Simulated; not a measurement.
# Te_H (0) in a 64-atom cell of AlH3 (R-3c), part 2 of 2

How does the lattice of AlH3 (R-3c) respond to Te_H at charge 0, and which states lie at the filling edge? The model is a cell of 64 host atoms with 1 H taken out and 1 Te put in.

Plane-wave PAW DFT, r2SCAN; relaxation and single points of a defect supercell.

So far: Starting point; Relaxation, r2SCAN.

## Step 2: Relaxation, r2SCAN (continued)

Level of this step: plane-wave PAW DFT, r2SCAN; relaxation of all atoms of a defect supercell.

Step by step:

```
step  energy less that of the first step (eV)  largest force component (eV/Å)
   1                                   0.0000                         33.2909
   2                                 -13.2380                         12.9472
   3                                 -18.0650                          4.9472
   4                                 -20.4361                          1.6459
   5                                 -21.0361                          0.7752
   6                                 -21.1127                          0.4626
   7                                 -21.1832                          0.2292
   8                                 -21.1902                          0.1030
   9                                 -21.1943                          0.0199
  10                                 -21.1946                          0.0051
```

The atoms that moved most (Å, from the sites as typed, ahead of the random displacement, the mean shift of all atoms taken out):

```
atom      dx      dy      dz  length
Te28   0.371  -0.641   0.001   0.740
 H13   0.163   0.212  -0.390   0.473
 H31  -0.264  -0.037   0.390   0.472
Al58   0.209   0.276  -0.204   0.402
Al25  -0.344  -0.042   0.204   0.402
 H43   0.298   0.188  -0.081   0.361
 H32  -0.312  -0.163   0.081   0.361
 H30  -0.279   0.109   0.129   0.326
```

The largest force component ends at 0.0051 eV/Å, within the tolerance of 0.01 eV/Å. The energy fell by 21.19 eV, counted from the randomly displaced start.

Neighbours of Te28 at the end:

```
atom  distance (Å)
Al25         2.456
Al58         2.456
 H46         2.474
 H14         2.474
 H48         2.541
  H3         2.541
 H31         2.723
 H13         2.724
```

## Step 3: Single point

Defect states can disperse in a cell of this size, so the energy is taken again at a 2×2×2 shifted mesh, on the relaxed structure. This run also reports how far each state near the gap is spread, and the spin density at the nuclei.

The sampling is now a 2×2×2 shifted mesh.

Contents of q0_M1.point/input.yaml:

```yaml
crystal:
  checkpoint: "../q0_M1.relax_smeared.run"
  host: checkpoint
basis:
  ecutwfc: 500
  xc_grid: 2
hamiltonian:
  xc: r2scan
kpoints:
  mp_grid: { grid: [2, 2, 2], shift: [0.5, 0.5, 0.5] }
magnetization:
  spin_polarized: true
  initial_magnetization: 1
  spin_locking: { lock_magnetization: hard }
scf:
  occupations: { method: fermi_dirac, width: 0.01 }
  max_iter: 80
output:
  forces: true
  eigenvalues: true
  charged_corrections:
    epsilon: [4.62, 4.62, 4.82]
    static_epsilon: [11.29, 11.29, 13.67]
    defect_position: [0.375, 0.561336, 0.688664]
  eigenstates: { localisation: true }
  populations: true
  efg: {}
  band_densities: [{ bands: [v1, v1] }, { bands: [c1, c1] }]
  write_density: true
  write_potential: true
  volumetric_format: npy
checkpoint:
  read: "../q0_M1.relax_smeared.run"
  write: "../q0_M1.point.run"
  compress: false
  write_wavefunctions: false
  write_every: 100000
```

Launch:

```bash
$ dft run input.yaml --threads 4 --pin off --max-ram 7536MiB --backend cpu --events-out ev --progress --plain --runs-dir out
```

Numbers of over 12 decimals in the logs are rounded to 6 here.

The program printed:

```text
[...]
crystal.checkpoint: the structure is that of <dir>, a `relax` run, at its step 10: its result, under r2scan at a charge of 0 e; 64 atoms read, 0 with a starting moment; crystal.structure_sha256 for this input is
Te: output.efg is read without spin–orbit coupling, which moves field gradients at and beside such atoms by some per cent and up to a factor of two; PAW files take it under magnetization.noncollinear and magnetization.spin_orbit
[...]
Crystal: 64 atoms, lattice volume = 533.723 Å³
Basis set: ecut = 500 eV, 13541 PW (Γ), exchange–correlation on 144×144×144 points (8 copies of the dense FFT grid, shifted against one another)
Bands: 120, of which v1, the nominal top of the filled ones, is band 56 counted from 1 (55 counted from 0)
Symmetry: 1 space group operations
[...]
k-points: 4 of 8 (time reversal used)
[...]
Stability of the state it starts from, as read at its close in the collinear treatment: not read, because the mixer in use, unlike msr1, does not test its closes by its own steps (another_mixer); its run was given moments
Starting moments: Σ|m| = 1 μB on 64 of 64 sites; this step starts from the density that it was given
[...]
SCF iter  11: F=-16390.309194 eV  HF=-16390.309194 eV  |F-HF|=1.37e-9  |Δ(HF+E_count)|=   5.03e-9  Δρ=4.83e-7 (↑4.83e-7 ↓4.50e-7)  dr2=3.86e-9  dr2_τ=2.93e-11  dr2_m=1.14e-10  M=1.000 μB ∫|m|=1.154 μB  ethr=1.34e-11  ⟨swp⟩=7.1  Hψ=3669  notcnv=0
SCF 1 converged in 11 iterations: F = -16390.309194 eV  dr2 = 3.86e-9
[...]
this state was not tested for a lower state beside it, because the mixer in use, unlike msr1, does not test its closes by its own steps (another_mixer; see scf.mixing.algorithm and scf.lower_state_search)
SCF converged after 11 iterations
Magnetization: 1.0000 μB (56.0000 up, 55.0000 down)
Absolute magnetization: 1.1607 μB (∫|ρ↑−ρ↓|, with the PAW one-centre terms)
[...]
Per-site moments (μB) at R_I (Å): [(0.000834712, 0.695076), (0.00107555, 0.691635), (0.00160191, 0.691928), [... 61 left out ...]
Free energy (F): -16390.309194 eV
[...]
Internal energy: -16390.309194 eV  (E = F + TS)
E sigma→0 (E₀):  -16390.309194 eV
Fermi energy:    4.073073 (↑ 4.402319, ↓ 3.864622) eV
[...]
--- Forces (eV/Å), atoms counted from 1 ---
  atom   1  Al    -0.00748497     0.06860475    -0.01798661
  atom   2  Al     0.04733669     0.09619633    -0.04711324
  [... 11 atoms left out ...]
  atom  14  H     -0.05874969    -0.13670521     0.04758953
  [... 8 atoms left out ...]
  atom  23  H      0.01429695     0.09681870     0.03051916
  [... 1 atom left out ...]
  atom  25  Al     0.22268119    -0.13554420    -0.04777419
  [... 1 atom left out ...]
  atom  27  H     -0.06612906    -0.00592833     0.00718550
  atom  28  Te     0.03826278    -0.07246142    -0.00317991
  atom  29  H     -0.09295146     0.03430706    -0.03347767
  [... 13 atoms left out ...]
  atom  43  H     -0.03766195    -0.00196966    -0.03553300
  [... 2 atoms left out ...]
  atom  46  H      0.14796141    -0.01547684    -0.04993847
  [... 9 atoms left out ...]
  atom  56  H      0.04074237     0.05890979    -0.00340603
  [... 1 atom left out ...]
  atom  58  Al     0.00098802    -0.26211318     0.05264076
  [... 6 atoms left out ...]
  max |Σ_I F_I| component: 2.91e-5 eV/Å
--- PAW observables at the nuclei: V_zz in 10²¹ V/m², potentials from the cell's mean, atoms counted from 1 ---
  [... 26 lines on atoms farther from the defect left out ...]
  atom  14  H  V_zz =    +0.967396   η = 0.0987   by run symmetry: allowed
            electrostatic potential = -39.815519 V   contact ρ = 2.934933 e/Å³   contact ρ_s (e/Å³): all electrons +0.216714, valence +0.218604
  [... 16 lines on atoms farther from the defect left out ...]
  atom  23  H  V_zz =    +1.210034   η = 0.2123   by run symmetry: allowed
[...]
atom  25  Al V_zz =    -3.458441   η = 0.2638   by run symmetry: allowed
[...]
atom  27  H  V_zz =    +1.246147   η = 0.2062   by run symmetry: allowed
[...]
atom  28  Te V_zz =   +62.464155   η = 0.1591   by run symmetry: allowed
[...]
atom  29  H  V_zz =    +1.209746   η = 0.2125   by run symmetry: allowed
[...]
atom  43  H  V_zz =    +0.930439   η = 0.1538   by run symmetry: allowed
[...]
atom  46  H  V_zz =    +0.967771   η = 0.0987   by run symmetry: allowed
[...]
atom  56  H  V_zz =    +1.244568   η = 0.2067   by run symmetry: allowed
[...]
atom  58  Al V_zz =    -3.457159   η = 0.2685   by run symmetry: allowed
[...]
--- Band table (eV; the first three rows and the last of 8) ---
[...]
[... further k-points left out ...]
--- Löwdin populations: 64 sites ---
  site symbol       q [e]    m [muB]
     0     Al      2.1729     0.0054
     1     Al      2.2241     0.0103
  [... 11 atoms left out ...]
    13      H      1.2328     0.0648
  [... 8 atoms left out ...]
    22      H      1.2424     0.0007
  [... 1 atom left out ...]
    24     Al      2.3193    -0.0129
  [... 1 atom left out ...]
    26      H      1.2415     0.0007
    27     Te     15.8106     0.6921
    28      H      1.2423     0.0008
  [... 13 atoms left out ...]
    42      H      1.2505     0.0180
  [... 2 atoms left out ...]
    45      H      1.2327     0.0652
  [... 9 atoms left out ...]
    55      H      1.2415     0.0007
  [... 1 atom left out ...]
    57     Al      2.3194    -0.0129
  [... 6 atoms left out ...]
  spilling = 0.009008 (of n_electrons = 111.000000)
--- Band densities, each state counted as filled ---
  window                                       electrons  max residual (eV)  cut levels
  bands: [v1, v1]                    1.000000 + 1.000000             4.2e-4           0
  bands: [c1, c1]                    1.000000 + 1.000000             4.9e-4           0
```

Run time: 71 s. Hardware: 4 threads of Arm Neoverse V2, shared host; peak memory 2.5 GiB.

Under r2SCAN at a 2×2×2 shifted mesh the largest force component on this structure is 0.26 eV/Å, so it isn't at rest in these settings.

States next to the filling edge at the first k-point, on the run's own zero (eigenstates.tsv). The participation number counts the atoms that a state is spread over, of 64; bands count from 0.

```
spin  band  energy (eV)  occupation  participation  largest share on  share
down    49        1.295        1.00           37.7               H62   0.05
down    50        1.363        1.00           37.0               H14   0.05
down    51        1.425        1.00           33.2               H51   0.05
down    52        1.604        1.00           36.0               H11   0.05
down    53        2.824        1.00            9.9              Te28   0.27
down    54        2.917        1.00            7.9              Te28   0.33
down    55        4.553        0.00            6.5              Te28   0.36
down    56        5.253        0.00           47.1              Al18   0.04
down    57        5.923        0.00           55.4               H30   0.04
down    58        6.198        0.00           56.3              Al17   0.03
down    59        6.463        0.00           52.1              Al26   0.03
  up    50        1.301        1.00           36.7               H12   0.05
  up    51        1.396        1.00           34.0               H51   0.05
  up    52        1.575        1.00           36.0               H11   0.05
  up    53        2.703        1.00           10.2              Te28   0.27
  up    54        2.780        1.00            8.2              Te28   0.32
  up    55        3.550        1.00            6.0              Te28   0.37
  up    56        5.211        0.00           47.4              Al41   0.04
  up    57        5.903        0.00           55.9               H30   0.03
  up    58        6.155        0.00           56.1              Al17   0.03
  up    59        6.436        0.00           52.1              Al26   0.03
  up    60        6.683        0.00           56.4               Al9   0.03
```

Under r2SCAN at the first k-point of a 2×2×2 shifted mesh, the highest filled state is spin up, spread over 6 of 64 atoms, and the lowest empty one, 1.00 eV above it, is spin down, spread over 6 of 64 atoms.

Valence electrons by atom (Löwdin), nearest atoms first, with the excess over far atoms of the same element, which can also hold differences between inequivalent host sites (the log counts sites from 0):

```
atom  distance from the centre (Å)  electrons  excess
Te28                          0.74     15.811       -
Al58                          2.11      2.319   0.119
Al25                          2.11      2.319   0.119
 H56                          2.44      1.241  -0.005
 H27                          2.44      1.242  -0.005
 H29                          2.46      1.242  -0.004
 H23                          2.46      1.242  -0.004
 H46                          2.68      1.233  -0.013
```

The largest moments in the atoms' spheres: Te28 0.26, H46 0.06, H14 0.06, H43 0.01, H32 0.01, H13 0.01 μB.

Isotropic hyperfine couplings from the contact spin densities (Fermi contact term with core polarisation, no dipolar part), the largest:

```
atom  isotope  distance from the centre (Å)  contact spin density (e/Å³)  A (MHz)
 H46       1H                          2.68                        0.218    144.4
 H14       1H                          2.68                        0.217    143.5
Te28    125Te                          0.74                        0.349    -73.5
 Al9     27Al                          3.44                        0.253     43.6
Al50     27Al                          3.44                        0.252     43.6
 H43       1H                          2.77                       0.0516     34.1
 H32       1H                          2.77                       0.0514     34.0
 Al1     27Al                          4.22                        0.117     20.2
Al34     27Al                          4.22                        0.116     20.1
Al25     27Al                          2.11                       -0.116    -20.0
```

Spin density in the ac plane at fractional y = 0.561, through the centre, with atoms of Al and H within 0.45 Å of it.

Ten even steps from '0' (-0.01 e/Å³) to '9' (0.11 e/Å³), each cell a mean:
```
00000000000000000000000000
00001000000000000000000000
00012200011000000000000000
10013430023200011000000001
10003673036520011000000000
10001597216952001100000000
00000379413884100000000000
00000146621575200000000000
00000013420134210000000000
00000001210012110000000000
00000000010000100000000000
00000000000000000000000000
00000000000000000000000000
00000000000000000000000000
00000000000000000000000000
00000000000000000000000000
00000000000000000000000000
00000000000000000000000000
00000000000000000000000000
00000000000000000000000000
00000000000000000000000000
00000000000000000000000000
00000000000000000000000000
00000000000000000000000000
```
Columns run along a (9.4 Å), rows up along c (9.4 Å). Atoms in or near the plane, at fractional coordinates: Al at (0.98, 0.01), H at (0.38, 0.20), H at (0.32, 0.43), Al at (0.00, 0.50), Al at (0.49, 0.00), H at (0.86, 0.21), H at (0.87, 0.69), H at (0.80, 0.95).

Electrostatic potential energy in the ac plane at fractional y = 0.561, through the centre, with atoms of Al and H within 0.45 Å of it. With pseudopotentials it is smooth inside the atoms' cores, unlike the true potential.

Ten even steps from '_' (-15 eV) to '@' (8 eV), each cell a mean:
```
....**%%@@@@@@@@@@##==__::::__==%%@@@@@@##++++::__::
__..++##%%%%%%%%@@%%##--______--##%%@@@@%%####**::__
::--++##%%####**##%%%%##++--::==##%%@@@@%%%%%%%%##==
######%%%%##--..::==##%%%%##**##%%@@@@@@%%%%%%@@@@%%
@@%%%%%%%%**::__....--##%%%%%%%%@@@@@@@@%%%%%%@@@@@@
@@@@@@@@@@##--__++**..--##@@@@@@@@@@@@@@%%##**%%@@@@
@@@@@@@@@@%%**..::**--__++%%@@@@@@@@@@@@@@++__--%%@@
@@@@@@@@@@@@%%**::______==%%@@@@@@@@@@@@@@##..__++@@
@@@@@@@@@@@@@@%%##==::--**%%@@@@@@@@@@@@@@%%**==**%%
##@@@@@@@@@@@@@@%%%%##**##%%@@@@@@@@@@@@@@%%**====++
--##%%@@@@@@@@@@@@%%##****##%%@@@@@@@@@@@@##++..__..
..--##@@@@@@@@@@%%##++::::==**%%@@@@@@@@%%##++..__..
....++%%@@@@@@%%****++..____::**%%@@@@@@%%****--__::
____--##%%@@@@@@##++**::______--##%%@@@@@@%%##**--__
::::==##%%@@@@@@%%%%##**::____..**%%%%%%%%%%%%%%##==
##**##%%%%@@%%%%%%%%@@%%**--::--**%%%%%%%%%%%%@@%%%%
@@%%%%%%@@@@@@%%%%%%@@@@%%##****##%%%%%%%%%%%%%%@@@@
@@@@@@@@@@@@@@%%##++##@@@@@@%%%%%%%%@@@@%%++++%%@@@@
@@@@@@@@@@@@@@@@**__..##@@@@@@@@@@@@@@@@%%--__--%%@@
@@@@@@@@@@@@@@@@%%--__==%%@@@@@@@@@@@@@@@@##....##@@
@@@@@@@@@@@@@@@@%%##++**%%@@@@@@@@@@@@@@%%%%**++**%%
%%@@@@@@@@@@@@@@%%**----++##%%@@@@@@@@@@%%##==::--++
==##@@@@@@@@@@@@%%++..____::**%%@@@@@@@@%%**::____..
__==%%@@@@@@@@@@%%**....::..::##@@@@@@@@##**--__::::
```
Columns run along a (9.4 Å; values clipped at the 3rd and 97th percentile), rows up along c (9.4 Å). Atoms in or near the plane, at fractional coordinates: Al at (0.98, 0.01), H at (0.38, 0.20), H at (0.32, 0.43), Al at (0.00, 0.50), Al at (0.49, 0.00), H at (0.86, 0.21), H at (0.87, 0.69), H at (0.80, 0.95).

Valence density in the ac plane at fractional y = 0.561, through the centre, with atoms of Al and H within 0.45 Å of it. It is the smooth field of the valence electrons, not physical close to the nuclei.

Ten steps, logarithmic in the rise over the least value, from '_' (0.0 e/Å³) to '@' (3.1 e/Å³), each cell a mean:
```
::----::::..::::--====--::::------::::--++****++--::
::------------------==----::--==--::::::==++++++==--
----------==++++====----------==----::::::--======--
----------==******++==--::--------::::::::::----::--
::----::--==**##%%##**==--::------::::::------::::::
::::::::::==++##@@@@%%++==::::--::::..::==++++==::..
....::::::::==**%%@@@@**++--::::::....::--**####==::
..__........--==**##%%**++--::......__..::++##%%**--
::__________..--==++****++--::________..::--++****==
--..________..::--==++++++==::..______..::--==++++==
--::..______::::----========--..____..::--====------
----::::....::==============--::......--==++++==::::
::------::..::==****++==----====--::..::==****++--::
::--==--::..::--++**++==----======--::::--++++++==--
----------::::::==++++==------====--::::::--======--
--------::::::::----------------------::::------::--
::------::..::--====--::::--------::::--====--::::::
..::--::::..::==++**++--::::------::::--==****==::..
....::::......--**####++::..::----::..::==##%%##==::
..____....__..::++##%%**==::....::::....--++####++--
::__________..::--++****==::..__........::==++**++==
::..________..::--====++==--..______..::::--========
--::..______..----==--------::..____..--====--------
----::..____..--======::::::----::..::--++++++--::::
```
Columns run along a (9.4 Å), rows up along c (9.4 Å). Atoms in or near the plane, at fractional coordinates: Al at (0.98, 0.01), H at (0.38, 0.20), H at (0.32, 0.43), Al at (0.00, 0.50), Al at (0.49, 0.00), H at (0.86, 0.21), H at (0.87, 0.69), H at (0.80, 0.95).

From the caveats of place-levels on the r2SCAN run of this state at a 2×2×2 shifted mesh, each cut to its opening words:

- charge 0 (1 μB): its alignment with the host at atomic sites is doubtful: the cell is too small to show whether the defect's potential has decayed: take a larger one
- charge 0 (1 μB): its alignment with the host at atomic sites is doubtful: the bonds of the host's hydrogens, which are not read, differ in the charged cell from the host's by [...]
- charge 0 (1 μB): its sublattices stand up to 0.0580 Å off the host's, which by the two runs' forces adds about +0.07 eV to its energy against the host's, and moves the band [...]
- charge 0 (1 μB): flagged: stability check not made

## Step 4: Outcome

```
charge                                                                 : 0
total moment                                                           : 1.00 μB, locked in the input
energy gained in the first finished relaxation of this state as set up : 21.19 eV, from the randomly displaced start
largest displacement from the ideal sites                              : 0.74 Å
neighbours of Te28                                                     : Al 2.46, Al 2.46, H 2.47, H 2.47, H 2.54, H 2.54 Å
move of Te28 off its site                                              : 0.74 Å
highest filled state at the first k-point                              : spin up, spread over 6 of 64 atoms
lowest empty state at the first k-point                                : 1.00 eV above it, spin down, spread over 6 of 64 atoms
```

In words: At charge 0 the cell relaxes by 21.19 eV from its start (a figure that depends in part on that start) in its first finished relaxation; after the last one (r2SCAN) atoms stand up to 0.74 Å from the ideal sites; at the first k-point the highest filled state is spread over 6 of 64 atoms and the lowest empty one lies 1.00 eV above it. place-levels (r2SCAN) holds charge 0 at 1 μB, and puts (0/−1) at 2.62 eV above the valence top, with a gap of 3.04 eV. The energy fell by 21.195 eV from the randomly displaced start; against the sites as typed, Te28 ends farthest off, by 0.74 Å, once the mean shift is taken out. Te28 ends 0.74 Å from where it was put, so the defect's name tells the start alone. Keep in mind: the images are only 8.9 Å apart; r2SCAN makes the gap too small and tends to spread out bound carriers; spin–orbit coupling, which can matter with heavy atoms, is left out; force components of up to 0.26 eV/Å remain in a run at the final settings.

[Logs are printed without paths, hosts, clocks, repeated set-up lines and the standing remarks that a program may print on its own settings, such as how far it seeks lower states.]

[Hosts, paths, dates, database ids (printed as entryN), source tags and the programs' standing remarks are cut or masked in the printed files.]

[A defect's name tells the site on which it was built; relaxed atoms can leave that site.]

[For some hosts the program warned that the k-mesh of the response run may be too coarse for force constants and the static dielectric constant; such warnings are not shown here.]
